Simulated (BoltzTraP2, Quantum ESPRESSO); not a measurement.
**BN: deformation potentials from strained cells**

What does a small strain do to the gap and valleys of BN?

Program: Quantum ESPRESSO 7.5. Level of theory: DFT PBEsol, scalar-relativistic, plane waves, PseudoDojo norm-conserving pseudopotentials. Results are calculated unless marked as measured.

The database entry behind the starting cell differs from later determinations by our own check (about 0.3 % short, minor phase), so it need not match the best structure at ambient conditions.

### Step 1. Set-up

It takes space group P6_3/mmc (No. 194, hexagonal). The conventional cell has a = 2.498 Å, b = 2.498 Å, c = 6.636 Å, α = 90.00°, β = 90.00°, γ = 120.00°. Nearest to B lie 3 N at 1.44 Å. N has 3 B at 1.44 Å nearest. Farther neighbours and most contacts between anions are not listed.

### Step 2. Ground state

The self-consistent density of the unstrained cell, on which its band runs build.

The input, scf.in:

```
 &control
    calculation='scf',
    prefix='x',
    outdir='./tmp',
    pseudo_dir='./pseudo',
    tprnfor=.true.,
    tstress=.true.,
 /
 &system
    ibrav=0,
    nat=4,
    ntyp=2,
    ecutwfc=84.0,
    occupations='fixed',
    nbnd=10,
 /
 &electrons
    conv_thr=1.0d-12,
    mixing_beta=0.7,
    electron_maxstep=100,
 /
ATOMIC_SPECIES
 B      10.8100  B.upf
 N      14.0070  N.upf
CELL_PARAMETERS angstrom
     2.498240000    0.000000000    0.000000000
    -1.249120000    2.163539000    0.000000000
     0.000000000    0.000000000    6.635700000
ATOMIC_POSITIONS crystal
 B      0.333333000   0.666667000   0.250000000
 B      0.666667000   0.333333000   0.750000000
 N      0.333333000   0.666667000   0.750000000
 N      0.666667000   0.333333000   0.250000000
K_POINTS automatic
 12 12 4 0 0 0
```

The run is started by

```console
$ OMP_NUM_THREADS=1 mpirun -n 8 pw.x -nk 8 -in scf.in > scf.out
```

Output:

```text
Program PWSCF v.7.5

     This program is part of the open-source Quantum ESPRESSO suite
     for quantum simulation of materials; please cite
         "P. Giannozzi et al., J. Phys.:Condens. Matter 21 395502 (2009);
         "P. Giannozzi et al., J. Phys.:Condens. Matter 29 465901 (2017);
         "P. Giannozzi et al., J. Chem. Phys. 152 154105 (2020);
     in publications or presentations arising from this work. More details at

     Message from routine setup:
[...]
Total force =     0.000000     Total SCF correction =     0.000000

     Computing stress (Cartesian axis) and pressure

          total   stress  (Ry/bohr**3)                   (kbar)     P=       25.43
   0.00022821   0.00000000   0.00000000           33.57        0.00        0.00
   0.00000000   0.00022821   0.00000000            0.00       33.57        0.00
  -0.00000000  -0.00000000   0.00006215           -0.00       -0.00        9.14

     Writing all to output data dir ./tmp/x.save/ :
     XML data file, charge density, pseudopotentials, collected wavefunctions

   JOB DONE.
[key lines of the parts left out:]
!    total energy              =     -53.47873979 Ry
convergence has been achieved in  21 iterations
```

Run time: 7.8 s. Hardware: 8 MPI ranks of Intel Xeon 6975P-C (Granite Rapids), shared host; peak memory 0.08 GiB.

Numbers from this step:

```
free energy                  : -727.6153 eV
energy per atom              : -181.9038 eV
volume per atom              : 8.967 Å³
pressure                     : 2.543 GPa
gap on the ground-state mesh : 4.208 eV
```

At this level the gap is 4.21 eV on the k-mesh of the self-consistent run, which can miss the band edges.

### Step 3. Curvature at the band edges

The curvature is taken from levels at small steps around each extremum, in 13 directions and at two step lengths.

The input, bands.in:

```
 &control
  verbosity = 'high'
    calculation='bands',
    prefix='x',
    outdir='./tmp',
    pseudo_dir='./pseudo',
 /
 &system
  nbnd = 18
    ibrav=0,
    nat=4,
    ntyp=2,
    ecutwfc=84.0,
    occupations='fixed',
 /
 &electrons
  diago_full_acc = .true.
  diago_thr_init = 1.0d-9
    conv_thr=1.0d-12,
    mixing_beta=0.7,
    electron_maxstep=100,
 /
ATOMIC_SPECIES
 B      10.8100  B.upf
 N      14.0070  N.upf
CELL_PARAMETERS angstrom
     2.498240000    0.000000000    0.000000000
    -1.249120000    2.163539000    0.000000000
     0.000000000    0.000000000    6.635700000
ATOMIC_POSITIONS crystal
 B      0.333333000   0.666667000   0.250000000
 B      0.666667000   0.333333000   0.750000000
 N      0.333333000   0.666667000   0.750000000
 N      0.666667000   0.333333000   0.250000000
K_POINTS crystal
 265
   0.000000000 -0.500000000  0.000000000 1
   0.015904290 -0.507952145  0.000000000 1
   0.000000000 -0.486226483  0.000000000 1
   0.000000000 -0.500000000  0.042244178 1
   0.011246031 -0.495883668  0.000000000 1
   0.011246031 -0.515362363  0.000000000 1
   0.011246031 -0.505623016  0.029871145 1
   0.011246031 -0.505623016 -0.029871145 1
      [... 257 more points cut here ...]
```

The run is started by

```console
$ OMP_NUM_THREADS=1 mpirun -n 8 pw.x -nk 8 -in bands.in > bands.out
```

Output:

```text
[banner, memory and clock lines left out]
Program PWSCF v.7.5

     Atomic positions and unit cell read from directory:
     ./tmp/x.save/

     Message from routine setup:
     using ibrav=0 with symmetry is DISCOURAGED, use correct ibrav instead

     G-vector sticks info

     bravais-lattice index     =            0
     lattice parameter (alat)  =       4.7210  a.u.
     unit-cell volume          =     242.0373 (a.u.)^3
     number of atoms/cell      =            4
     number of atomic types    =            2
     number of electrons       =        16.00
[...]
-9.8258  -9.7542  -4.2463  -4.1817   0.5305   0.5966   3.2327   4.2654
[...]
25.4959  26.0871

          k = 0.0000-0.5614 0.0000 (  3146 PWs)   bands (ev):

[...]
25.4929  26.1524

          k = 0.0000-0.5774 0.0159 (  3144 PWs)   bands (ev):

[...]
25.4915  26.0764

     [... levels at further points cut ...]
          k = 0.3517 0.5590-0.2066 (  3151 PWs)   bands (ev):

    -9.2073  -9.2046  -3.3278  -3.3044  -2.3741  -2.3717   4.6553   4.6888
     9.3235   9.3496  16.3372  16.7749  18.4827  18.5539  22.0326  22.0937
    22.8609  22.9131

     XML data file, pseudopotentials, collected wavefunctions
```

Wall time 14 s (8 MPI ranks); peak memory 0.08 GiB; 1.9 min of CPU time.

This step gave:

```yaml
gap: 4.160 eV
least_direct_gap_at_the_extrema: 4.617 eV
```

Principal masses from central differences at 0.008 and 0.03 1/Å; none where several bands meet, where no mass tensor could be fitted or where the gap at the point is too small for a parabola; 0.04 and 0.08 1/Å away from Γ, where the plane-wave count jumps with k. Band extrema:

| band | point | k1 | k2 | k3 | valleys in the zone | degeneracy | E - E_VBM (eV) | direct gap there (eV) | m1 (m_e) | m2 (m_e) | m3 (m_e) | DOS mass of one valley (m_e) | conductivity mass (m_e) | non-parabolicity (1/eV) |
| --- | --- | --- | --- | --- | --- | --- | --- | --- | --- | --- | --- | --- | --- | --- |
| conduction | M | 0 | -0.5 | 0 | 3 | 1 | 4.16 | 4.644 | 0.254 | 2.19 | 3.02 | 1.19 | 0.635 | - |
| conduction | H | 0.3333 | 0.3333 | -0.5 | 2 | 2 | 4.569 | 4.617 | - | - | - | - | - | - |
| conduction | Γ | 0 | 0 | 0 | 1 | 1 | 5.04 | 6.349 | 0.28 | 0.861 | 0.861 | 0.592 | 0.509 | - |
| valence | Γ-K 0.91 | 0.3045 | 0.3045 | 0 | 6 | 1 | 0 | 4.73 | 0.539 | 2.97 | 6.21 | 2.15 | 1.28 | - |
| valence | H | 0.3333 | 0.3333 | -0.5 | 2 | 2 | -0.0483 | 4.617 | - | - | - | - | - | - |

The refined gap is 4.160 eV, 48 meV under the value on the ground-state mesh, which misses an extremum.

### Step 4. Ground state of the strained cell: uniform, +1 %

Uniform scaling of the cell gives the volume potentials and the stiffness against it.

The cell differs from the one that the last finished run ended in (a 2.498 → 2.523 Å, b 2.498 → 2.523 Å, c 6.636 → 6.702 Å).

Edit scf.in of step 2 so:

```diff
@@ -17,3 +17,3 @@
  &electrons
-    conv_thr=1.0d-12,
+    conv_thr=1.0d-10,
     mixing_beta=0.7,
@@ -25,5 +25,5 @@
 CELL_PARAMETERS angstrom
-     2.498240000    0.000000000    0.000000000
-    -1.249120000    2.163539000    0.000000000
-     0.000000000    0.000000000    6.635700000
+     2.523222400    0.000000000    0.000000000
+    -1.261611200    2.185174390    0.000000000
+     0.000000000    0.000000000    6.702057000
 ATOMIC_POSITIONS crystal
@@ -34,2 +34,2 @@
 K_POINTS automatic
- 12 12 4 0 0 0
+ 9 9 4 0 0 0
```

The run is started by

```console
$ OMP_NUM_THREADS=1 mpirun -n 8 pw.x -nk 8 -in scf.in > scf.out
```

Output:

```text
[banner, memory and clock lines left out]
Program PWSCF v.7.5

     Message from routine setup:
     using ibrav=0 with symmetry is DISCOURAGED, use correct ibrav instead

     G-vector sticks info

     bravais-lattice index     =            0
     lattice parameter (alat)  =       4.7682  a.u.
     unit-cell volume          =     249.3712 (a.u.)^3
     number of atoms/cell      =            4
     number of atomic types    =            2
     number of electrons       =        16.00
[...]
atom    4 type  2   force =     0.00000000    0.00000000   -0.00000000

     Total force =     0.000000     Total SCF correction =     0.000000

     Computing stress (Cartesian axis) and pressure

          total   stress  (Ry/bohr**3)                   (kbar)     P=      -45.59
  -0.00048664   0.00000000   0.00000000          -71.59        0.00        0.00
   0.00000000  -0.00048664   0.00000000            0.00      -71.59        0.00
  -0.00000000  -0.00000000   0.00004363           -0.00       -0.00        6.42

     XML data file, charge density, pseudopotentials, collected wavefunctions
[key lines of the parts left out:]
!    total energy              =     -53.47819996 Ry
convergence has been achieved in  15 iterations
```

Run time: 4.9 s. Hardware: 8 MPI ranks; peak memory 0.28 GiB; 37 s of CPU time.

The run ends at a pressure of -4.56 GPa.

### Step 5. Strained cell: uniform, +1 %

The levels at the band extrema in this cell.

The input, bands.in:

```
 &control
  verbosity = 'high'
    calculation='bands',
    prefix='x',
    outdir='./tmp',
    pseudo_dir='./pseudo',
 /
 &system
  nbnd = 16
    ibrav=0,
    nat=4,
    ntyp=2,
    ecutwfc=84.0,
    occupations='fixed',
 /
 &electrons
  diago_full_acc = .true.
  diago_thr_init = 1.0d-9
    conv_thr=1.0d-10,
    mixing_beta=0.7,
    electron_maxstep=100,
 /
ATOMIC_SPECIES
 B      10.8100  B.upf
 N      14.0070  N.upf
CELL_PARAMETERS angstrom
     2.523222400    0.000000000    0.000000000
    -1.261611200    2.185174390    0.000000000
     0.000000000    0.000000000    6.702057000
ATOMIC_POSITIONS crystal
 B      0.333333000   0.666667000   0.250000000
 B      0.666667000   0.333333000   0.750000000
 N      0.333333000   0.666667000   0.750000000
 N      0.666667000   0.333333000   0.250000000
K_POINTS crystal
 7
   0.500000000  0.500000000  0.000000000 1
   0.000000000  0.500000000  0.000000000 1
   0.500000000  0.000000000  0.000000000 1
   0.333333333  0.333333333  0.500000000 1
   0.390913133  0.304543434  0.000000000 1
  -0.304543434 -0.304543434  0.000000000 1
  -0.304543434 -0.390913133  0.000000000 1
```

The run is started by

```console
$ OMP_NUM_THREADS=1 mpirun -n 8 pw.x -nk 8 -in bands.in > bands.out
```

Output:

```text
[banner, memory and clock lines left out]
Program PWSCF v.7.5

     Atomic positions and unit cell read from directory:
     ./tmp/x.save/

     Message from routine setup:
     using ibrav=0 with symmetry is DISCOURAGED, use correct ibrav instead

     Message from routine divide_et_impera:
     suboptimal parallelization: some nodes have no k-points

     G-vector sticks info

     bravais-lattice index     =            0
     lattice parameter (alat)  =       4.7682  a.u.
     unit-cell volume          =     249.3712 (a.u.)^3
     number of atoms/cell      =            4
[...]
k = 0.0000 0.5774 0.0000 (  3262 PWs)   bands (ev):

   -10.0181  -9.9493  -4.4082  -4.3437   0.3145   0.3775   3.0046   3.9955
[...]
k = 0.5000 0.2887 0.0000 (  3262 PWs)   bands (ev):

[...]
k = 0.3333 0.5774 0.1882 (  3216 PWs)   bands (ev):

[...]
[... levels at further points cut ...]
          k =-0.3045-0.6272 0.0000 (  3241 PWs)   bands (ev):

    -9.5116  -9.4674  -3.5292  -3.4149  -2.4221  -2.3993   3.9739   4.4679
     9.1214   9.4236  15.1718  16.6309  17.6938  18.1028  20.9731  21.0460

     XML data file, pseudopotentials, collected wavefunctions
```

Wall time 1.8 s (8 MPI ranks); peak memory 0.28 GiB; 12 s of CPU time.

From the highest filled level of the list; bands 1 to 8 are filled. Levels at the listed points:

```
     k1       k2   k3  band 6 (eV)  band 7 (eV)  band 8 (eV)  band 9 (eV)  band 10 (eV)  band 11 (eV)
    0.5      0.5    0        -4.09       -1.463      -0.4724        4.129          5.48         9.249
      0      0.5    0        -4.09       -1.463      -0.4724        4.129          5.48         9.249
    0.5        0    0        -4.09       -1.463      -0.4724        4.129          5.48         9.249
 0.3333   0.3333  0.5       -7.149      -0.0458      -0.0458        4.499         4.499         11.68
 0.3909   0.3045    0       -6.867      -0.4941            0        4.654         4.956          10.7
-0.3045  -0.3045    0       -6.867       -0.494            0        4.654         4.956          10.7
-0.3045  -0.3909    0       -6.867      -0.4941            0        4.654         4.956          10.7
```

### Step 6. Ground state of the strained cell: uniform, -1 %

The same strain reversed: the difference of the two runs gives the linear term.

The cell differs from the one that the last finished run ended in (a 2.523 → 2.473 Å, b 2.523 → 2.473 Å, c 6.702 → 6.569 Å).

Edit scf.in of step 4 so:

```diff
@@ -25,5 +25,5 @@
 CELL_PARAMETERS angstrom
-     2.523222400    0.000000000    0.000000000
-    -1.261611200    2.185174390    0.000000000
-     0.000000000    0.000000000    6.702057000
+     2.473257600    0.000000000    0.000000000
+    -1.236628800    2.141903610    0.000000000
+     0.000000000    0.000000000    6.569343000
 ATOMIC_POSITIONS crystal
```

The run is started by

```console
$ OMP_NUM_THREADS=1 mpirun -n 8 pw.x -nk 8 -in scf.in > scf.out
```

Output:

```text
[banner, memory and clock lines left out]
Program PWSCF v.7.5

     Message from routine setup:
     using ibrav=0 with symmetry is DISCOURAGED, use correct ibrav instead

     G-vector sticks info

     bravais-lattice index     =            0
     lattice parameter (alat)  =       4.6738  a.u.
     unit-cell volume          =     234.8485 (a.u.)^3
     number of atoms/cell      =            4
     number of atomic types    =            2
     number of electrons       =        16.00
[...]
atom    4 type  2   force =    -0.00000000   -0.00000000    0.00000000

     Total force =     0.000000     Total SCF correction =     0.000000

     Computing stress (Cartesian axis) and pressure

          total   stress  (Ry/bohr**3)                   (kbar)     P=      105.17
   0.00103047   0.00000000   0.00000000          151.59        0.00        0.00
   0.00000000   0.00103047   0.00000000            0.00      151.59        0.00
   0.00000000   0.00000000   0.00008387            0.00        0.00       12.34

     XML data file, charge density, pseudopotentials, collected wavefunctions
[key lines of the parts left out:]
!    total energy              =     -53.47558936 Ry
convergence has been achieved in  17 iterations
```

Wall time 4.7 s (8 MPI ranks); peak memory 0.28 GiB; 36 s of CPU time.

The run ends at a pressure of 10.52 GPa.

### Step 7. Strained cell: uniform, -1 %

Edit bands.in of step 5 so:

```diff
@@ -26,5 +26,5 @@
 CELL_PARAMETERS angstrom
-     2.523222400    0.000000000    0.000000000
-    -1.261611200    2.185174390    0.000000000
-     0.000000000    0.000000000    6.702057000
+     2.473257600    0.000000000    0.000000000
+    -1.236628800    2.141903610    0.000000000
+     0.000000000    0.000000000    6.569343000
 ATOMIC_POSITIONS crystal
```

The run is started by

```console
$ OMP_NUM_THREADS=1 mpirun -n 8 pw.x -nk 8 -in bands.in > bands.out
```

Output:

```text
[banner, memory and clock lines left out]
Program PWSCF v.7.5

     Atomic positions and unit cell read from directory:
     ./tmp/x.save/

     Message from routine setup:
     using ibrav=0 with symmetry is DISCOURAGED, use correct ibrav instead

     Message from routine divide_et_impera:
     suboptimal parallelization: some nodes have no k-points

     G-vector sticks info

     bravais-lattice index     =            0
     lattice parameter (alat)  =       4.6738  a.u.
     unit-cell volume          =     234.8485 (a.u.)^3
     number of atoms/cell      =            4
[...]
k = 0.0000 0.5774 0.0000 (  3054 PWs)   bands (ev):

    -9.6307  -9.5564  -4.0821  -4.0183   0.7865   0.8555   3.4600   4.5393
[...]
k = 0.5000 0.2887 0.0000 (  3054 PWs)   bands (ev):

[...]
k = 0.3333 0.5774 0.1882 (  3066 PWs)   bands (ev):

[...]
[... levels at further points cut ...]
          k =-0.3045-0.6272 0.0000 (  3053 PWs)   bands (ev):

    -9.0807  -9.0293  -3.2738  -3.1396  -1.9537  -1.9393   4.4919   5.0365
     9.8440  10.1849  15.8601  17.6103  18.8191  19.1139  21.9972  22.3332

     XML data file, pseudopotentials, collected wavefunctions
```

It took 1.8 s on 8 MPI ranks; peak memory 0.28 GiB; 12 s of CPU time.

From the highest filled level of the list; bands 1 to 8 are filled. Levels at the listed points:

```
     k1       k2   k3  band 6 (eV)  band 7 (eV)  band 8 (eV)  band 9 (eV)  band 10 (eV)  band 11 (eV)
    0.5      0.5    0       -4.181       -1.577      -0.4972        4.189          5.69         9.804
      0      0.5    0       -4.181       -1.577      -0.4972        4.189          5.69         9.804
    0.5        0    0       -4.181       -1.577      -0.4972        4.189          5.69         9.804
 0.3333   0.3333  0.5       -7.224      -0.0509      -0.0509        4.639         4.639         11.87
 0.3909   0.3045    0       -6.976      -0.5446            0        4.808         5.148         10.82
-0.3045  -0.3045    0       -6.976      -0.5446            0        4.808         5.148         10.82
-0.3045  -0.3909    0       -6.976      -0.5446            0        4.808         5.148         10.82
```

### Step 8. Ground state of the strained cell: along z, +1 %

A stretch along z gives the potentials and stresses for that axis.

The cell differs from the one that the last finished run ended in (a 2.473 → 2.498 Å, b 2.473 → 2.498 Å, c 6.569 → 6.702 Å).

Edit scf.in of step 6 so:

```diff
@@ -25,5 +25,5 @@
 CELL_PARAMETERS angstrom
-     2.473257600    0.000000000    0.000000000
-    -1.236628800    2.141903610    0.000000000
-     0.000000000    0.000000000    6.569343000
+     2.498240000    0.000000000    0.000000000
+    -1.249120000    2.163539000    0.000000000
+     0.000000000    0.000000000    6.702057000
 ATOMIC_POSITIONS crystal
```

The run is started by

```console
$ OMP_NUM_THREADS=1 mpirun -n 8 pw.x -nk 8 -in scf.in > scf.out
```

Output:

```text
[banner, memory and clock lines left out]
Program PWSCF v.7.5

     Message from routine setup:
     using ibrav=0 with symmetry is DISCOURAGED, use correct ibrav instead

     G-vector sticks info

     bravais-lattice index     =            0
     lattice parameter (alat)  =       4.7210  a.u.
     unit-cell volume          =     244.4576 (a.u.)^3
     number of atoms/cell      =            4
     number of atomic types    =            2
     number of electrons       =        16.00
[...]
atom    4 type  2   force =     0.00000000   -0.00000000    0.00000000

     Total force =     0.000000     Total SCF correction =     0.000000

     Computing stress (Cartesian axis) and pressure

          total   stress  (Ry/bohr**3)                   (kbar)     P=       24.34
   0.00022457   0.00000000   0.00000000           33.04        0.00        0.00
   0.00000000   0.00022457   0.00000000            0.00       33.04        0.00
   0.00000000   0.00000000   0.00004718            0.00        0.00        6.94

     XML data file, charge density, pseudopotentials, collected wavefunctions
[key lines of the parts left out:]
!    total energy              =     -53.47887273 Ry
convergence has been achieved in  17 iterations
```

Wall time 5 s (8 MPI ranks); peak memory 0.28 GiB; 37 s of CPU time.

The run ends at a pressure of 2.43 GPa.

(Part 1 of 2 ends here.)

[Launcher and loader lines and one remark on files are left out of these logs.]

[Logs are printed without paths, hosts, clocks, repeated set-up lines and the standing remarks that a program may print on its own settings, such as how far it seeks lower states.]

[Hosts, paths, dates, database ids (printed as entryN), source tags and the programs' standing remarks are cut or masked in the printed files.]
